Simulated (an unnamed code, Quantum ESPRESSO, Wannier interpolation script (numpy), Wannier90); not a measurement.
**FePt: Hall response at cheaper and tighter settings**

Cheaper and tighter settings are run for FePt. Which results move, and what do they cost?

Program: the unnamed code. Level of theory: PBE, plane waves, spinors with spin–orbit coupling; Wannier interpolation. Results are calculated unless marked as measured.

**What experiment says.** Anomalous Hall conductivity: 1267 S/cm in size; the part that does not scale with the conductivity (intrinsic and side jump) in epitaxial L1₀ films, from K. M. Seemann et al., arXiv:0811.1258 (2008).

Report form: the programs' logs are mostly left out.

### Step 1. The starting structure

The structure is tetragonal, space group P4/mmm (No. 123). The conventional cell has a = 2.724 Å, b = 2.724 Å, c = 3.720 Å, α = 90.00°, β = 90.00°, γ = 90.00°. Nearest to Fe lie 8 Pt at 2.68 Å and 4 Fe at 2.72 Å. Nearest to Pt lie 8 Fe at 2.68 Å and 4 Pt at 2.72 Å. Farther neighbours are not listed.

As a file:

```cif
data_structure
_symmetry_space_group_name_H-M 'P 1'
_symmetry_Int_Tables_number 1
_cell_length_a 2.7235
_cell_length_b 2.7235
_cell_length_c 3.7200
_cell_angle_alpha 90.000
_cell_angle_beta 90.000
_cell_angle_gamma 90.000
_cell_volume 27.59
loop_
_atom_site_label
_atom_site_type_symbol
_atom_site_fract_x
_atom_site_fract_y
_atom_site_fract_z
_atom_site_occupancy
Fe1 Fe 0.00000 0.00000 0.00000 1
Pt2 Pt 0.50000 0.50000 0.50000 1
```

The cell is taken from the Crystallography Open Database. 

### Step 2. Self-consistent run, the unnamed code

Without spin–orbit coupling the anomalous Hall conductivity of a collinear magnet vanishes, so the run uses two-component states. It also sets the energy scale for the windows of the Wannier step. With the coupling on, the direction of the moments lowers the symmetry and decides which components may be finite. A path through the zone is solved too, as a test for the model.

Starting order: parallel moments, majority spin along (0.00, 0.00, 1.00).

File input.yaml:

```yaml
crystal:
  lattice:
    - [2.7235, 0.0, 0.0]
    - [0.0, 2.7235, 0.0]
    - [0.0, 0.0, 3.72]
  atoms:
    - { symbol: Fe, position: [0.0, 0.0, 0.0], spin: 2.8, spin_axis: [0.0, 0.0, 1.0] }
    - { symbol: Pt, position: [0.5, 0.5, 0.5] }
kpoints:
  mp_grid: { grid: [6, 6, 5] }
  band_path:
    path:
      - [0.0, 0.0, 0.0]
      - [0.0, 0.5, 0.0]
      - [0.5, 0.5, 0.0]
      - [0.0, 0.0, 0.0]
      - [0.0, 0.0, 0.5]
      - [0.0, 0.5, 0.5]
    npoints: 15
scf:
  occupations: { method: fermi_dirac, width: 0.05 }
  n_extra_bands: 20
  max_iter: 120
hamiltonian:
  xc: pbe
  pseudopotentials: { kind: nc_fr }
magnetization:
  noncollinear: true
  spin_orbit: true
basis:
  ecutwfc: 860.0
output:
  write_bands: true
  eigenvalues: true
checkpoint:
  write: ck
```

Run with:

```console
dft run input.yaml --threads 16 --pin off --max-ram 30720MiB --backend cpu --events-out ev --progress --plain --runs-dir out
```

The job ended after 3.4 s (16 threads of Intel Xeon 6975P-C (Granite Rapids), shared host; peak memory 1.2 GiB; 46 s of CPU time).

Read from the output:

```
Fermi energy  : 20.78 eV
magnetization : 3.342 μB
```

The run ends ferromagnetic, in the typed pattern.

The cutoff lies under the one recommended for these potentials, to save time; total energies need not be converged at it.

### Step 3. Wannier functions

The dense sums are done on a tight-binding model made from this coarse mesh. The frozen window covers the Fermi energy, where the model has to be best; the outer window reaches high to give the trial orbitals states to project on.

Trial orbitals: Fe 4s, Fe 4p, Fe 3d, Pt 6s, Pt 6p and Pt 5d (36 spinor functions). The windows are counted from the Fermi energy of the run before: outer to 43.2 eV above it, frozen to 2.0 eV.

input.yaml, the sections that differ from step 2:

```yaml
kpoints:
  mp_grid: { grid: [6, 6, 5] }
checkpoint:
  read: ck
  post_process_only: true
output:
  wannier:
    kmesh: [4, 4, 3]
    projections:
      - { species: Fe, l: s, shell: 4 }
      - { species: Fe, l: p, shell: 4 }
      - { species: Fe, l: d, shell: 3 }
      - { species: Pt, l: s, shell: 6 }
      - { species: Pt, l: p, shell: 6 }
      - { species: Pt, l: d, shell: 5 }
    seedname: w
    disentanglement: { window: [10.92, 64.03], frozen_window: [10.92, 22.78] }
# crystal, scf, hamiltonian, magnetization, basis: as in step 2
```

Run time: 5.3 s. Hardware: 16 threads; peak memory 1.8 GiB; 59 s of CPU time.

The run warns that some states missed the solver's threshold; the test on the path below shows whether that reached the model.

The run wrote the overlaps, projections and energies for the next step.

### Step 4. Sums over the zone

Now the model is summed over the zone. Several meshes show the convergence; the finer ones use the symmetry of the state to skip equivalent points.

A script picks the subspace from the projections, lowers the spread by a short descent, and takes spin and orbital operators from the orthonormalised projections. Pairs of states closer than 0.02 eV are damped in the spin and orbital sums (the key broadening serves the optics alone). Meshes are rounded to multiples of the Wannier mesh, and the results are averaged over the point group, which imposes its zeros and equalities. The tops of the windows are set anew from the energies on the Wannier mesh. Vectors are given as (σ_yz, σ_zx, σ_xy). The axis is that of the majority spin, which the programs print as a positive magnetization (up less down electrons); the magnetic moment of electrons points against their spin, so papers that count along it give the other sign.

File berry.in:

```
seed = w
model = projections
fermi_energy = 20.77917
temperature = 300
threads = 16
electrons = 18
moments = 0.000 0.000 2.855  0.000 0.000 0.364
meshes = 36 36 27  76 76 57  116 116 87
reduce_mesh = true
outer_window = 10.92 63.55
frozen_window = 10.92 22.78
subspace_iterations = 15
spread_steps = 150
start = atomic
broadening = 0.05
plane = -0.0 -0.5 -0.5  0 1 0  0 0 1
plane_points = 61
node_window = 0.2
node_mesh = 14
tight_binding_limit = true
bands_file = bands.tsv
path = 0 0 0  0 0.5 0  0.5 0.5 0  0 0 0  0 0 0.5  0 0.5 0.5
check_window = 1.5
```

Run with:

```console
python berry.py berry.in
```

Run time: 48 s. Hardware: 16 threads; peak memory 0.31 GiB.

The model follows the run's bands within 1.5 eV of the Fermi energy to 28 meV r.m.s. and 253 meV at worst, inside the 50 and 400 meV that were set as limits.

On the meshes from coarse to fine the Hall conductivity along the spin axis at 300 K reads -778, -821 and -784 S/cm. The last step changes it by about 5 %.

On the meshes from coarse to fine the spin Hall component z:xy at 300 K reads 342, 340 and 342 (hbar/e) S/cm. The last step changes it by under 1 %, so at the Fermi energy the sum has settled for this model.

T = 300 K, mesh [116, 116, 87]. Anomalous Hall conductivity, xy against shift of the Fermi energy, zero at the neutral filling:

| shift of the Fermi energy (eV) | anomalous Hall conductivity, xy (S/cm) |
| --- | --- |
| -1.50 | -1099 |
| -1.40 | -1356 |
| -1.30 | -1364 |
| -1.20 | -1251 |
| -1.10 | -1638 |
| -1.00 | -1925 |
| -0.90 | -1849 |
| -0.80 | -2055 |
| -0.65 | -2052 |
| -0.55 | -1700 |
| -0.45 | -1312 |
| -0.35 | -1137 |
| -0.25 | -991 |
| -0.15 | -886 |
| -0.05 | -814 |
| 0.00 | -784 |
| 0.05 | -755 |
| 0.15 | -711 |
| 0.25 | -653 |
| 0.35 | -550 |
| 0.45 | -190 |
| 0.55 | 80.6 |
| 0.65 | -105 |
| 0.80 | 36.9 |
| 0.90 | -255 |
| 1.00 | 71.8 |
| 1.10 | 902 |
| 1.20 | 1302 |
| 1.30 | 1119 |
| 1.40 | 949 |
| 1.50 | 633 |

T = 300 K, mesh [116, 116, 87]. The spin Hall conductivity, z:xy by shift of the Fermi energy, zero at the neutral filling:

| shift of the Fermi energy (eV) | spin Hall conductivity, z:xy ((hbar/e) S/cm) |
| --- | --- |
| -1.50 | 414 |
| -1.40 | 610 |
| -1.35 | 677 |
| -1.25 | 742 |
| -1.20 | 692 |
| -1.10 | 621 |
| -1.00 | 665 |
| -0.95 | 608 |
| -0.85 | 511 |
| -0.75 | 700 |
| -0.70 | 797 |
| -0.60 | 880 |
| -0.55 | 888 |
| -0.45 | 743 |
| -0.35 | 562 |
| -0.30 | 506 |
| -0.20 | 426 |
| -0.10 | 376 |
| -0.05 | 357 |
| 0.00 | 342 |
| 0.05 | 329 |
| 0.10 | 321 |
| 0.20 | 312 |
| 0.30 | 313 |
| 0.35 | 312 |
| 0.45 | 343 |
| 0.55 | 436 |
| 0.60 | 422 |
| 0.70 | 437 |
| 0.75 | 471 |
| 0.85 | 517 |
| 0.95 | 516 |
| 1.00 | 545 |
| 1.10 | 597 |
| 1.20 | 650 |
| 1.25 | 646 |
| 1.35 | 603 |
| 1.40 | 591 |
| 1.50 | 591 |

### Step 5. The state with spin–orbit coupling, the unnamed code

The chain is run anew with the cutoff, the self-consistent mesh, the Wannier mesh and the top of the frozen window raised together, so their effects aren't told apart.

Starting order: parallel moments, majority spin along (0.00, 0.00, 1.00).

input.yaml, the sections that differ from step 3:

```yaml
kpoints:
  mp_grid: { grid: [8, 8, 6] }
  band_path:
    path:
      - [0.0, 0.0, 0.0]
      - [0.0, 0.5, 0.0]
      - [0.5, 0.5, 0.0]
      - [0.0, 0.0, 0.0]
      - [0.0, 0.0, 0.5]
      - [0.0, 0.5, 0.5]
    npoints: 15
basis:
  ecutwfc: 980.0
output:
  write_bands: true
  eigenvalues: true
checkpoint:
  write: ck
# crystal, scf, hamiltonian, magnetization: as in step 3
```

Run with:

```console
dft run input.yaml --threads 16 --pin off --max-ram 30720MiB --backend cpu --events-out ev --progress --plain --runs-dir out
```

Elapsed: 6 s, on 16 threads; peak memory 1.5 GiB.

This step gave:

| Item | Value |
| --- | --- |
| Fermi energy | 20.69 eV |
| magnetization | 3.359 μB |

The run ends ferromagnetic, in the typed pattern.

Against the run before, the free energy moves by -539 meV an atom.

### Step 6. Wannier functions

The Wannier step is made anew for this run.

Trial orbitals: Fe 4s, Fe 4p, Fe 3d, Pt 6s, Pt 6p and Pt 5d (36 spinor functions). The windows are counted from the Fermi energy of the run before: outer to 43.2 eV above it, frozen to 3.0 eV.

input.yaml, the sections that differ from step 5:

```yaml
kpoints:
  mp_grid: { grid: [8, 8, 6] }
checkpoint:
  read: ck
  post_process_only: true
output:
  wannier:
    kmesh: [5, 5, 4]
    projections:
      - { species: Fe, l: s, shell: 4 }
      - { species: Fe, l: p, shell: 4 }
      - { species: Fe, l: d, shell: 3 }
      - { species: Pt, l: s, shell: 6 }
      - { species: Pt, l: p, shell: 6 }
      - { species: Pt, l: d, shell: 5 }
    seedname: w
    disentanglement: { window: [10.92, 63.94], frozen_window: [10.92, 23.69] }
# crystal, scf, hamiltonian, magnetization, basis: as in step 5
```

It took 9.7 s on 16 threads; peak memory 2.4 GiB; 1.8 min of CPU time.

The run warns that some states missed the solver's threshold; the test on the path below shows whether that reached the model.

The run wrote the overlaps, projections and energies for the next step.

### Step 7. Berry-phase sums

The script again builds its own model from the overlaps and sums it.

File berry.in:

```
seed = w
model = projections
fermi_energy = 20.68937
temperature = 300
threads = 16
electrons = 18
moments = 0.000 -0.000 2.866  0.000 0.000 0.369
meshes = 35 35 28  75 75 60  110 110 88
reduce_mesh = true
outer_window = 10.92 63.54
frozen_window = 10.92 23.69
subspace_iterations = 15
spread_steps = 150
start = atomic
broadening = 0.1
plane = -0.0 -0.5 -0.5  0 1 0  0 0 1
plane_points = 61
node_window = 0.2
node_mesh = 14
tight_binding_limit = true
bands_file = bands.tsv
path = 0 0 0  0 0.5 0  0.5 0.5 0  0 0 0  0 0 0.5  0 0.5 0.5
check_window = 1.5
```

Run with:

```console
python berry.py berry.in
```

Wall time 52 s (16 threads); peak memory 0.46 GiB.

Counting electrons on the dense mesh moves the Fermi energy by +62 meV from the typed one; the mesh and smearing of the self-consistent run and the miss of the model all enter. All sums of the script use the moved value.

The model follows the run's bands within 1.5 eV of the Fermi energy to 19 meV r.m.s. and 166 meV at worst, inside the 50 and 400 meV that were set as limits.

On the meshes from coarse to fine the Hall conductivity along the spin axis at 300 K reads -823, -830 and -827 S/cm. The last step changes it by under 1 %, so at the Fermi energy the sum has settled for this model.

On the meshes from coarse to fine the spin Hall component z:xy at 300 K reads 356, 351 and 349 (hbar/e) S/cm. The last step changes it by under 1 %, so at the Fermi energy the sum has settled for this model.

### Step 8. SCF on spinors, the unnamed code

Starting order: parallel moments, majority spin along (0.00, 0.00, 1.00).

input.yaml, the sections that differ from step 6:

```yaml
kpoints:
  mp_grid: { grid: [10, 10, 7] }
  band_path:
    path:
      - [0.0, 0.0, 0.0]
      - [0.0, 0.5, 0.0]
      - [0.5, 0.5, 0.0]
      - [0.0, 0.0, 0.0]
      - [0.0, 0.0, 0.5]
      - [0.0, 0.5, 0.5]
    npoints: 15
basis:
  ecutwfc: 1220.0
output:
  write_bands: true
  eigenvalues: true
checkpoint:
  write: ck
# crystal, scf, hamiltonian, magnetization: as in step 6
```

Run with:

```console
dft run input.yaml --threads 16 --pin off --max-ram 30720MiB --backend cpu --events-out ev --progress --plain --runs-dir out
```

The job ended after 8 s (16 threads; peak memory 2 GiB; 1.9 min of CPU time).

This step gave:

```
Fermi energy  : 20.79 eV
magnetization : 3.336 μB
```

The run ends ferromagnetic, in the typed pattern.

Against the run before, the free energy moves by -89 meV an atom.

### Step 9. The Wannier set

Trial orbitals: Fe 4s, Fe 4p, Fe 3d, Pt 6s, Pt 6p and Pt 5d (36 spinor functions). The windows are counted from the Fermi energy of the run before: outer to 43.2 eV above it, frozen to 4.0 eV.

input.yaml, the sections that differ from step 8:

```yaml
kpoints:
  mp_grid: { grid: [10, 10, 7] }
checkpoint:
  read: ck
  post_process_only: true
output:
  wannier:
    kmesh: [6, 6, 5]
    projections:
      - { species: Fe, l: s, shell: 4 }
      - { species: Fe, l: p, shell: 4 }
      - { species: Fe, l: d, shell: 3 }
      - { species: Pt, l: s, shell: 6 }
      - { species: Pt, l: p, shell: 6 }
      - { species: Pt, l: d, shell: 5 }
    seedname: w
    disentanglement:
      window: [10.92, 64.04]
      frozen_window: [10.92, 24.79]
      conv_tol: 1.0e-07
      mix: 1.0
    minimise: true
    conv_tol: 1.0e-05
    max_iter: 1500
    write_tb: true
    ahc: { kmesh: [18, 18, 15], sigma_tolerance_s_per_cm: 50.0 }
# crystal, scf, hamiltonian, magnetization, basis: as in step 8
```

Elapsed: 28 s, on 16 threads; peak memory 3.1 GiB; 5.4 min of CPU time.

This step gave:

```yaml
gauge_invariant_spread: 25.50 Å²
total_spread: 32.05 Å²
line_searches_of_the_spread: 42
subspace_iterations: 115
mean_miss_of_frozen_states_between_mesh_points: 0.003900 eV
```

The run warns that some states missed the solver's threshold; the test on the path below shows whether that reached the model.

### Step 10. Sums over the zone

File berry.in:

```
seed = w
model = projections
fermi_energy = 20.78820
temperature = 300
threads = 16
electrons = 18
moments = 0.000 -0.000 2.855  0.000 -0.000 0.361
meshes = 36 36 30  72 72 60  108 108 90
reduce_mesh = true
outer_window = 10.92 63.54
frozen_window = 10.92 24.79
subspace_iterations = 15
spread_steps = 150
start = atomic
broadening = 0.1
plane = -0.5 -0.5 -0.0  1 0 0  0 1 0
plane_points = 61
node_window = 0.2
node_mesh = 14
tight_binding_limit = true
bands_file = bands.tsv
path = 0 0 0  0 0.5 0  0.5 0.5 0  0 0 0  0 0 0.5  0 0.5 0.5
check_window = 1.5
```

Run with:

```console
python berry.py berry.in
```

Elapsed: 59 s, on 16 threads; peak memory 0.7 GiB; 9.2 min of CPU time.

Counting electrons on the dense mesh moves the Fermi energy by -28 meV from the typed one; the mesh and smearing of the self-consistent run and the miss of the model all enter. All sums of the script use the moved value.

The model follows the run's bands within 1.5 eV of the Fermi energy to 3.9 meV r.m.s. and 20 meV at worst, inside the 50 and 400 meV that were set as limits.

On the meshes from coarse to fine the Hall conductivity along the spin axis at 300 K reads -850, -841 and -855 S/cm. The last step changes it by about 2 %, so at the Fermi energy the sum has settled for this model.

On the meshes from coarse to fine the spin Hall component z:xy at 300 K reads 345, 332 and 334 (hbar/e) S/cm. The last step changes it by under 1 %, so at the Fermi energy the sum has settled for this model.

### Step 11. Trends

| run | Hall conductivity along the spin axis (S/cm) | spin Hall conductivity ((hbar/e) S/cm) | miss along the path near the Fermi energy, r.m.s. (eV) | core-minutes |
| --- | --- | --- | --- | --- |
| 860 eV, SCF 6×6×5, Wannier 4×4×3 | -784 | 342 | 0.0278 | 15 |
| 980 eV, SCF 8×8×6, Wannier 5×5×4 | -827 | 349 | 0.0189 | 18 |
| 1220 eV, SCF 10×10×7, Wannier 6×6×5 | -855 | 334 | 0.00387 | 25 |

The runs together. Anomalous Hall conductivity against shift of the Fermi energy, zero at the neutral filling:

| shift of the Fermi energy (eV) | 860 eV, SCF 6×6×5, Wannier 4×4×3 (S/cm) | 980 eV, SCF 8×8×6, Wannier 5×5×4 (S/cm) | 1220 eV, SCF 10×10×7, Wannier 6×6×5 (S/cm) |
| --- | --- | --- | --- |
| -1.50 | -1099 | -1253 | -1336 |
| -1.40 | -1356 | -1371 | -1403 |
| -1.30 | -1364 | -1486 | -1583 |
| -1.20 | -1251 | -1386 | -1454 |
| -1.10 | -1638 | -1339 | -1435 |
| -1.00 | -1925 | -1646 | -1725 |
| -0.90 | -1849 | -1606 | -1728 |
| -0.80 | -2055 | -2026 | -2138 |
| -0.65 | -2052 | -2006 | -2284 |
| -0.55 | -1700 | -1947 | -1989 |
| -0.45 | -1312 | -1408 | -1414 |
| -0.35 | -1137 | -1191 | -1181 |
| -0.25 | -991 | -1122 | -1095 |
| -0.15 | -886 | -992 | -980 |
| -0.05 | -814 | -872 | -894 |
| 0.00 | -784 | -827 | -855 |
| 0.05 | -755 | -781 | -816 |
| 0.15 | -711 | -713 | -737 |
| 0.25 | -653 | -631 | -645 |
| 0.35 | -550 | -519 | -501 |
| 0.45 | -190 | -131 | -113 |
| 0.55 | 80.6 | 259 | 252 |
| 0.65 | -105 | -43.6 | -41.6 |
| 0.80 | 36.9 | -64.1 | -94.4 |
| 0.90 | -255 | -322 | -296 |
| 1.00 | 71.8 | 250 | 169 |
| 1.10 | 902 | 870 | 818 |
| 1.20 | 1302 | 1165 | 1163 |
| 1.30 | 1119 | 1144 | 1170 |
| 1.40 | 949 | 1066 | 1066 |
| 1.50 | 633 | 822 | 841 |

### Step 12. Results

| Quantity | Value |
| --- | --- |
| Hall conductivity along the spin axis, 860 eV, SCF 6×6×5, Wannier 4×4×3 | -784 S/cm |
| Hall conductivity along the spin axis, 980 eV, SCF 8×8×6, Wannier 5×5×4 | -827 S/cm |
| Hall conductivity along the spin axis, 1220 eV, SCF 10×10×7, Wannier 6×6×5 | -855 S/cm |

From the first to the last of the runs compared the Hall conductivity along the spin axis goes from -784 to -855 S/cm, at 1.7 times the cost; the last two runs agree within 4 %. The spin Hall value goes 342 → 349 → 334. Some of the Wannier steps also ran the program's own minimisation, which adds to their cost and isn't used in the sums. Even the last cutoff lies under the one recommended for the potentials. The net moment goes 3.34 → 3.36 → 3.34 μB, and the miss along the path 28 → 19 → 3.9 meV. Only the intrinsic part is computed; wherever there are carriers, scattering adds side-jump and skew parts of either sign. The typed magnetic state was kept.

Computed beside measured (sizes):

| run | computed (S/cm) | measured | ratio |
| --- | --- | --- | --- |
| 860 eV, SCF 6×6×5, Wannier 4×4×3 | 784 | 1267 | 0.62 |
| 980 eV, SCF 8×8×6, Wannier 5×5×4 | 827 | 1267 | 0.65 |
| 1220 eV, SCF 10×10×7, Wannier 6×6×5 | 855 | 1267 | 0.67 |

**Verdict.** The last run gives 0.67 of the measured value, the right size but not more. The cited paper computes 818 S/cm itself, close to the value here, so the miss is not peculiar to this run. The measured part still holds the side jump, and samples differ; the intrinsic part is sensitive to where the functional puts states near the Fermi energy.

[Logs and program files are shortened in this print: banners, set-up blocks, solver, clock and traceback lines can be left out without a mark of their own.]

[Logs are printed without paths, hosts, clocks, repeated set-up lines and the standing remarks that a program may print on its own settings, such as how far it seeks lower states.]

[Hosts, paths, dates, database ids (printed as entryN), source tags and the programs' standing remarks are cut or masked in the printed files.]

[Where a cell is said to come from a database of computed structures, the database is the Materials Project.]

[Lattice constants of own cells that a recipe calls measured were typed without a cited source.]

[This study's Quantum ESPRESSO runs used version 7.5.]
